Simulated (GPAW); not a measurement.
## How little is enough? Convergence of the optics of MoS2

Which mesh, basis and number of bands does the spectrum of MoS2 need?

Calculated with GPAW 26.7.0; DFT, PBE, plane-wave PAW (GPAW data sets), scalar-relativistic, RPA, optical limit.

## Step 1: The starting structure

It takes space group R3m (No. 160, trigonal). Conventional cell: a = 3.160 Å, b = 3.160 Å, c = 18.450 Å, α = 90.00°, β = 90.00°, γ = 120.00°. Nearest to Mo lie 6 S at 2.39 Å. Nearest to S lie 3 Mo at 2.39 Å. Nearest to S lie 3 Mo at 2.39 Å. Farther neighbours and most contacts between anions are not listed.

Structure file:

```cif
data_structure
_symmetry_space_group_name_H-M 'R3m:H'
_symmetry_Int_Tables_number 160
_cell_length_a 3.1600
_cell_length_b 3.1600
_cell_length_c 18.4500
_cell_angle_alpha 90.000
_cell_angle_beta 90.000
_cell_angle_gamma 120.000
_cell_volume 159.55
loop_
_atom_site_label
_atom_site_type_symbol
_atom_site_symmetry_multiplicity
_atom_site_Wyckoff_symbol
_atom_site_fract_x
_atom_site_fract_y
_atom_site_fract_z
_atom_site_occupancy
Mo1 Mo 3 a 0.00000 0.00000 0.00000 1
S1 S 3 a 0.33333 0.66667 0.24967 1
S2 S 3 a 0.66667 0.33333 0.08333 1
```

## Step 2: Ground state

The self-consistent density comes first; it also tells whether there is a gap, which decides the occupations and the need for a Drude term.

gs.py reads:

```python
from ase import Atoms
from ase.dft.bandgap import bandgap
from gpaw import GPAW, PW, FermiDirac

atoms = Atoms(['Mo', 'S', 'S'],
              cell=[[1.579999999983, 0.912213425310, 6.150000000000],
                    [-1.579999999983, 0.912213425310, 6.150000000000],
                    [0.000000000000, -1.824426850620, 6.150000000000]],
              scaled_positions=[[0.000000000000, 0.000000000000, 0.000000000000],
                                [0.417000000000, 0.417000000000, 0.417000000000],
                                [0.250000000000, 0.250000000000, 0.250000000000]],
              pbc=[True, True, True])
atoms.calc = GPAW(mode=PW(500), xc='PBE', kpts={'size': (8, 8, 8), 'gamma': True},
                  occupations=FermiDirac(0.05), maxiter=150, txt='gs.txt')
print('energy (eV)', atoms.get_potential_energy())
print('Fermi level (eV)', atoms.calc.get_fermi_level())
print('valence electrons', atoms.calc.get_number_of_electrons())
print('gap (eV)', bandgap(atoms.calc, output=None)[0])
print('direct gap (eV)', bandgap(atoms.calc, direct=True, output=None)[0])
atoms.calc.write('gs.gpw')
```

Launch:

```sh
OMP_NUM_THREADS=1 python gs.py
```

Numbers of over 12 decimals in the logs are rounded to 6 here.

Output:

```text
__  _  _
 | _ |_)|_||  |
 |__||  | ||/\| - 26.7.0

Versions:
  Python: 3.12.14
  ASE:    3.29.0
  Numpy:  2.5.5
  Scipy:  1.18.1
  Libxc:  7.0.0

Input parameters:
  mode=PW(ecut=500.0),
  kpts=MonkhorstPack(size=(8, 8, 8), gamma=True),
  maxiter=150,
  occupations=Occupations(name='fermi-dirac', width=0.05, fixmagmom=False),
  xc=XC(name='PBE')

Diagonalizing LCAO Hamiltonian
Converting LCAO to pw mode

       S

[...]
|         18 |        16.432 |     0.000 |
|         19 |        16.823 |     0.000 |

Gap: 1.020 eV
Transition (v -> c):
  (s=0, k=64, n=12, [0.50, 0.50, 0.50]) -> (s=0, k=8, n=13, [0.25, 0.00, -0.12])
Direct/indirect transitions are different
Direct gap: 2.001 eV
Transition at: (s=0, k=22, n=12, [0.38, 0.00, -0.38])

--- standard output ---
energy (eV) -22.047989
Fermi level (eV) 8.777572
valence electrons 26.0
gap (eV) 1.019523
direct gap (eV) 2.000639
[key lines of the parts left out:]
Converged in 10 steps
Free energy:     -22.047990
dipole moment: (-0.000000, -0.000000, -86.181323)  # |e|*Ang
```

Run time: 99 s. Hardware: 1 thread of Arm Neoverse V2, shared host; peak memory 0.24 GiB.

There is a gap, 1.02 eV on this mesh (points off the mesh can give less), so no carriers' term is needed.

## Step 3: Bands for the response

At the fixed density, many empty bands are solved on the mesh of the response, since the spectrum sums over them.

nscf.py reads:

```python
from ase.dft.bandgap import bandgap
from gpaw import GPAW, FermiDirac

calc = GPAW('gs.gpw').fixed_density(kpts={'size': (13, 13, 13), 'gamma': True}, nbands=62, convergence={'bands': 56},
                                    occupations=FermiDirac(0.001), txt='nscf.txt')
print('gap (eV)', bandgap(calc, output=None)[0])
print('direct gap (eV)', bandgap(calc, direct=True, output=None)[0])
print('top band over the Fermi level (eV)', min(calc.get_eigenvalues(kpt=k)[55] for k in range(len(calc.get_ibz_k_points()))) - calc.get_fermi_level())
calc.write('full.gpw', mode='all')
```

Launch:

```sh
OMP_NUM_THREADS=1 python nscf.py
```

Output:

```text
Diagonalizing LCAO Hamiltonian
Converting LCAO to pw mode
convergence criteria:
- Maximum integral of absolute [eigenst]ate change: 4e-08 eV^2 / valence electron
maximum number of iterations: 150

SCF iterations
|iter     |      energy | eigst |  dens |
|iter:   1||             | +3.72 |       |
|iter:   2||             | +2.49 |       |
|iter:   3||             | +1.28 |       |
[...]
|iter:  11||             | -6.58 |       |
|iter:  12||             | -7.15 |       |
|iter:  13||             | -7.61c|       |
SCF steps: 13
  __  _  _
 | _ |_)|_||  |
 |__||  | ||/\| - 26.7.0

Versions:
  Python: 3.12.14
  ASE:    3.29.0
  Numpy:  2.5.5
  Scipy:  1.18.1
  Libxc:  7.0.0

Input parameters:
  mode=PW(ecut=500.0),
  convergence={'bands': 56},
  gpts=array([35, 35, 35]),
  kpts=MonkhorstPack(size=(13, 13, 13), gamma=True),
  maxiter=150,
  nbands=62,
  occupations=Occupations(name='fermi-dirac', width=0.001, fixmagmom=False),
  parallel={},
  xc=XC(name='PBE')

--- standard output ---
gap (eV) 0.971783
direct gap (eV) 1.844657
top band over the Fermi level (eV) 38.715044
```

It took 19 min on 1 thread; peak memory 0.59 GiB.

## Step 4: Dielectric function, RPA

Local fields let the induced charge screen the field inside the cell, which as a rule lowers ε, most along directions where the density is uneven.

df.py reads:

```python
from gpaw.response.df import DielectricFunction

df = DielectricFunction('full.gpw', frequencies={'type': 'nonlinear', 'domega0': 0.03, 'omega2': 8},
                        ecut=60,
                        eta=0.15,
                        nbands=56,
                        txt='df.txt')
for direction in ['x']:
    df.get_dielectric_function(xc='RPA', direction=direction, filename=f'df_{direction}.csv')
```

Launch:

```sh
OMP_NUM_THREADS=1 python df.py
```

Output:

```text
Using integrator: PointIntegrator
NonLinearFrequencyDescriptor(from 0.000 to 104.051 eV, 544 points)
Nonperiodic BCs:  [False False False]
Using integrator: PointIntegrator
NonLinearFrequencyDescriptor(from 0.000 to 104.051 eV, 544 points)
Nonperiodic BCs:  [False False False]

Calculating chi0 body with:
    Ground state adapter containing:
    Number of spins: 1
    Number of kpoints: 2197
    Number of irreducible kpoints: 231
    Number of completely occupied states: 13
    Number of partially occupied states: 13

    Linear response parametrization:
[...]
Calculating chi0 optical extensions with:
    Ground state adapter containing:
    Number of spins: 1
    Number of kpoints: 2197
    Number of irreducible kpoints: 231
    Number of completely occupied states: 13
    Number of partially occupied states: 13

    Linear response parametrization:
    Number of frequency points: 544
    Planewave cutoff: 60.0
    Number of bands: 56
    Number of planewaves: 43
    Broadening (eta): 0.15
Integrating chi0 head and wings.

Symmetries of q_c:
    Direct symmetries (Uq -> q): 6
    Indirect symmetries (TUq -> q): 6
In total 12 allowed symmetries.

231 groups of equivalent kpoints. 89.485662% reduction.

Integral kind: spectral function wings
```

The job ended after 3.4 min (1 thread; peak memory 0.35 GiB).

Values under the direct gap are tails of Lorentzian lines. Im ε, E ∥ x against photon energy; read off at these points:

photon energy (eV), Im ε, E ∥ x and a bar:
```
     0.00        0.0 
     0.50        0.2 
     1.00        0.5 #
     1.50        1.4 ##
     2.00        5.7 #######
     2.50       13.6 ##################
     2.90       23.0 ##############################
     3.00       22.4 #############################
     3.50       14.4 ###################
     4.00       12.8 #################
     4.50       12.6 ################
     5.00       10.3 ##############
     5.50        7.5 ##########
     6.00        7.1 #########
     6.50        6.8 #########
     7.00        4.9 ######
     7.50        3.5 #####
     8.00        3.0 ####
     8.50        2.0 ###
     9.00        2.2 ###
     9.50        3.1 ####
    10.00        3.8 #####
    10.50        3.9 #####
    10.66        4.1 #####
    11.00        3.7 #####
    11.50        3.2 ####
    12.00        3.2 ####
    12.50        2.7 ###
    13.00        2.3 ###
    13.50        2.0 ###
    14.00        1.9 ##
    14.50        1.8 ##
```

The Im ε, E ∥ x has its highest peak at 2.90 eV. 

## Step 5: K-mesh of the sum at mesh points

A plain sum over mesh points converges slowly, because sharp features of the joint density of states are sampled at few places.

Changes to df.py since step 4:

```diff
@@ -5,3 +5,3 @@
                         eta=0.15,
-                        nbands=56,
+                        nbands=40,
                         txt='df.txt')
```

Each run of this series follows a band step on its own mesh, and only the first axis is run.

| k-mesh of the sum at mesh points | electronic dielectric constant ε∞ along x | against the last (%) | curve against the last (%) | time | memory (GiB) |
| --- | --- | --- | --- | --- | --- |
| 5×5×5 | 13.64 | -0.18 | 15.5 | 89 s | 0.3 |
| 7×7×7 | 13.42 | -1.79 | 10.8 | 3.4 min | 0.31 |
| 13×13×13 | 13.67 | +0.00 | 0.0 | 23 min | 0.35 |

The curve's departure is the area between Im ε of a run and of the last, over the area under the last, as far as both reach. Times are for 1 thread of Arm Neoverse V2, shared host, the bands' step included.

The Im ε has structure finer than the step of the table below, so its rows give means over 0.5 eV, whole bins alone (the curve runs from 0 to 15.0 eV). Peaks (eV: height): 5×5×5 2.36: 20.2, 3.14: 21.8, 4.33: 15.9, 10.38: 5.35; 7×7×7 3.14: 22.1, 4.70: 15.2; 13×13×13 2.90: 23.0.

The runs together. Table of Im ε by photon energy; means over each step:

| photon energy (eV) | 5×5×5 | 7×7×7 | 13×13×13 |
| --- | --- | --- | --- |
| 0.5 | 0.181 | 0.172 | 0.191 |
| 1.0 | 0.451 | 0.427 | 0.502 |
| 1.5 | 1.10 | 1.04 | 1.73 |
| 2.0 | 5.37 | 5.15 | 6.02 |
| 2.5 | 16.8 | 14.9 | 13.8 |
| 3.0 | 20.0 | 21.1 | 21.5 |
| 3.5 | 16.1 | 16.8 | 15.2 |
| 4.0 | 12.1 | 10.9 | 13.3 |
| 4.5 | 13.0 | 12.7 | 12.5 |
| 5.0 | 9.98 | 11.5 | 10.3 |
| 5.5 | 7.06 | 7.21 | 7.78 |
| 6.0 | 7.50 | 6.87 | 6.93 |
| 6.5 | 6.82 | 6.40 | 6.56 |
| 7.0 | 4.60 | 4.88 | 4.90 |
| 7.5 | 3.50 | 3.97 | 3.63 |
| 8.0 | 3.30 | 2.96 | 3.03 |
| 8.5 | 2.59 | 2.01 | 2.07 |
| 9.0 | 3.24 | 2.45 | 2.30 |
| 9.5 | 2.43 | 2.93 | 3.12 |
| 10.0 | 3.29 | 3.79 | 3.66 |
| 10.5 | 4.49 | 3.41 | 3.94 |
| 11.0 | 3.18 | 3.95 | 3.73 |
| 11.5 | 3.02 | 3.42 | 3.28 |
| 12.0 | 2.87 | 2.98 | 3.14 |
| 12.5 | 2.22 | 2.75 | 2.68 |
| 13.0 | 2.30 | 2.36 | 2.28 |
| 13.5 | 2.17 | 2.05 | 1.97 |
| 14.0 | 2.09 | 1.70 | 1.85 |
| 14.5 | 1.85 | 1.80 | 1.78 |

The last two runs still differ by 1.8 %, so the k-mesh of the sum at mesh points isn't converged to 1 % within this series. The curve still moves by 11 % between the last two runs.

## Step 6: Number of bands

Each empty band adds transitions at higher energy and a little to the static response.

Changes to df.py since step 5:

```diff
@@ -5,3 +5,3 @@
                         eta=0.15,
-                        nbands=40,
+                        nbands=16,
                         txt='df.txt')
```

The other runs of the series differ from it in this setting alone.

| number of bands | electronic dielectric constant ε∞ along x | against the last (%) | main peak (eV) | time | memory (GiB) |
| --- | --- | --- | --- | --- | --- |
| 16 bands | 11.74 | -14.13 | 2.94 | 20 min | 0.32 |
| 19 bands | 13.06 | -4.47 | 2.93 | 20 min | 0.32 |
| 26 bands | 13.55 | -0.87 | 2.93 | 21 min | 0.33 |
| 39 bands | 13.63 | -0.29 | 2.92 | 22 min | 0.33 |
| 56 bands | 13.67 | +0.00 | 2.92 | 23 min | 0.35 |

Times are for 1 thread of Arm Neoverse V2, shared host, the bands' step included.

The runs together. The Im ε by photon energy; read off at these points:

| photon energy (eV) | 16 bands | 26 bands | 56 bands |
| --- | --- | --- | --- |
| 0.00 | 0 | 0 | 0 |
| 0.09 | 0.0299 | 0.0311 | 0.0315 |
| 0.18 | 0.0605 | 0.0629 | 0.0637 |
| 0.27 | 0.0923 | 0.0959 | 0.0972 |
| 0.37 | 0.126 | 0.131 | 0.132 |
| 0.46 | 0.162 | 0.168 | 0.170 |
| 0.56 | 0.201 | 0.209 | 0.211 |
| 0.62 | 0.229 | 0.238 | 0.241 |
| 0.72 | 0.276 | 0.286 | 0.290 |
| 0.81 | 0.329 | 0.342 | 0.347 |
| 0.91 | 0.392 | 0.407 | 0.413 |
| 1.01 | 0.467 | 0.485 | 0.492 |
| 1.11 | 0.560 | 0.581 | 0.590 |
| 1.21 | 0.679 | 0.705 | 0.717 |
| 1.31 | 0.841 | 0.872 | 0.888 |
| 1.42 | 1.07 | 1.11 | 1.14 |
| 1.52 | 1.44 | 1.50 | 1.53 |
| 1.63 | 2.11 | 2.20 | 2.25 |
| 1.73 | 3.45 | 3.59 | 3.68 |
| 1.80 | 4.77 | 4.98 | 5.10 |
| 1.91 | 5.63 | 5.85 | 5.97 |
| 2.02 | 5.47 | 5.67 | 5.79 |
| 2.13 | 6.37 | 6.59 | 6.74 |
| 2.24 | 6.74 | 6.98 | 7.15 |
| 2.36 | 8.42 | 8.72 | 8.98 |
| 2.47 | 11.7 | 12.1 | 12.5 |
| 2.59 | 16.0 | 16.5 | 16.9 |
| 2.70 | 19.2 | 19.6 | 19.9 |
| 2.82 | 21.5 | 21.8 | 22.0 |
| 2.94 | 22.9 | 22.9 | 23.0 |
| 3.06 | 21.9 | 21.8 | 21.7 |
| 3.14 | 20.9 | 20.7 | 20.5 |
| 3.26 | 18.9 | 18.7 | 18.5 |
| 3.38 | 16.2 | 16.4 | 16.2 |
| 3.51 | 14.1 | 14.4 | 14.2 |
| 3.64 | 13.7 | 13.9 | 13.8 |
| 3.76 | 13.9 | 14.1 | 14.0 |
| 3.89 | 13.3 | 13.5 | 13.5 |

From 26 bands on, the result stays within 1 % of the last run, at 90 % of its time.

## Step 7: Local-field cutoff

This series holds local fields. The dielectric matrix grows with this cutoff, and its cost grows faster.

df.py reads:

```python
from gpaw.response.df import DielectricFunction

df = DielectricFunction('full.gpw', frequencies={'type': 'nonlinear', 'domega0': 0.03, 'omega2': 8},
                        ecut=10,
                        eta=0.15,
                        nbands=56,
                        txt='df.txt')
for direction in ['x']:
    df.get_dielectric_function(xc='RPA', direction=direction, filename=f'df_{direction}.csv')
```

The other runs of the series differ from it in this setting alone.

| local-field cutoff | electronic dielectric constant ε∞ along x | against the last (%) | main peak (eV) | curve against the last (%) | time | memory (GiB) |
| --- | --- | --- | --- | --- | --- | --- |
| 10 eV | 14.48 | +10.74 | 2.85 | 15.1 | 23 min | 0.32 |
| 20 eV | 14.48 | +10.74 | 2.85 | 15.1 | 23 min | 0.32 |
| 40 eV | 13.68 | +4.60 | 2.91 | 6.2 | 23 min | 0.34 |
| 60 eV | 13.67 | +4.54 | 2.92 | 5.4 | 23 min | 0.35 |
| 100 eV | 13.25 | +1.35 | 2.98 | 1.4 | 23 min | 0.72 |
| 150 eV | 13.08 | +0.00 | 3.02 | 0.0 | 23 min | 1.6 |

Times are for 1 thread of Arm Neoverse V2, shared host, the bands' step included.

The runs together. Table of Im ε by photon energy; read off at these points:

| photon energy (eV) | 10 eV | 60 eV | 150 eV |
| --- | --- | --- | --- |
| 0.00 | 0 | 0 | 0 |
| 0.50 | 0.207 | 0.187 | 0.169 |
| 1.00 | 0.543 | 0.483 | 0.435 |
| 1.50 | 1.68 | 1.44 | 1.27 |
| 2.00 | 6.71 | 5.74 | 5.05 |
| 2.50 | 17.3 | 13.6 | 11.0 |
| 2.86 | 23.0 | 22.7 | 19.9 |
| 2.90 | 22.8 | 23.0 | 20.7 |
| 3.00 | 21.1 | 22.4 | 21.5 |
| 3.50 | 13.4 | 14.4 | 15.4 |
| 4.00 | 12.8 | 12.8 | 12.6 |
| 4.50 | 13.1 | 12.6 | 12.1 |
| 5.00 | 11.2 | 10.3 | 9.90 |
| 5.50 | 8.26 | 7.50 | 7.40 |
| 6.00 | 7.84 | 7.09 | 6.97 |
| 6.50 | 6.98 | 6.78 | 6.84 |
| 7.00 | 5.00 | 4.93 | 5.09 |
| 7.50 | 3.72 | 3.53 | 3.60 |
| 8.00 | 3.02 | 3.04 | 3.42 |
| 8.50 | 2.07 | 2.05 | 2.17 |
| 9.00 | 2.39 | 2.24 | 2.28 |
| 9.50 | 3.56 | 3.12 | 3.12 |
| 10.00 | 4.58 | 3.77 | 3.77 |
| 10.50 | 5.04 | 3.94 | 3.99 |
| 10.59 | 5.17 | 4.10 | 4.15 |
| 11.00 | 4.62 | 3.71 | 3.76 |
| 11.50 | 4.07 | 3.24 | 3.27 |
| 12.00 | 3.96 | 3.19 | 3.22 |
| 12.50 | 3.23 | 2.65 | 2.69 |
| 13.00 | 2.74 | 2.29 | 2.33 |
| 13.50 | 2.44 | 1.98 | 2.01 |
| 14.00 | 2.30 | 1.86 | 1.88 |
| 14.50 | 2.11 | 1.81 | 1.82 |

The last two runs still differ by 1.3 %, so the local-field cutoff isn't converged to 1 % within this series. The whole curve is within 5 % from 100 eV on.

## Step 8: Outcome

| Item | Value |
| --- | --- |
| k-mesh of the sum at mesh points | not converged (13.67, 23 min) |
| number of bands | 26 bands (13.55, 21 min) |
| local-field cutoff | not converged (13.08, 23 min) |

In words: Settings that hold the static response within 1 %: number of bands: 26 bands. Not converged here: local-field cutoff and k-mesh of the sum at mesh points. The static response is most sensitive to the number of bands, where the cheapest run is off by 14.1 %. For the whole curve within 5 %: local-field cutoff: 100 eV. Converging each setting alone doesn't prove that they hold together. Convergence concerns the numerics only. Excitons and phonon-assisted transitions are missing; PBE gaps are as a rule too small, which pulls the onset down and ε∞ up. The sum runs over mesh points, so small or evenly spaced maxima can still be ripples of the mesh. In this version of GPAW the matrix elements of the optical limit are incomplete, which can lower ε − 1 by up to a tenth where first-row anions or d states rule, and shift it by more in d metals. Besides steps told in other documents, this task had 1 step that ran out of time; those not told in a step above aren't shown.

[Machine, clock and banner lines and Python warnings are left out of the logs.]

[Logs are printed without paths, hosts, clocks, repeated set-up lines and the standing remarks that a program may print on its own settings, such as how far it seeks lower states.]

[Hosts, paths, dates, database ids (printed as entryN), source tags and the programs' standing remarks are cut or masked in the printed files.]
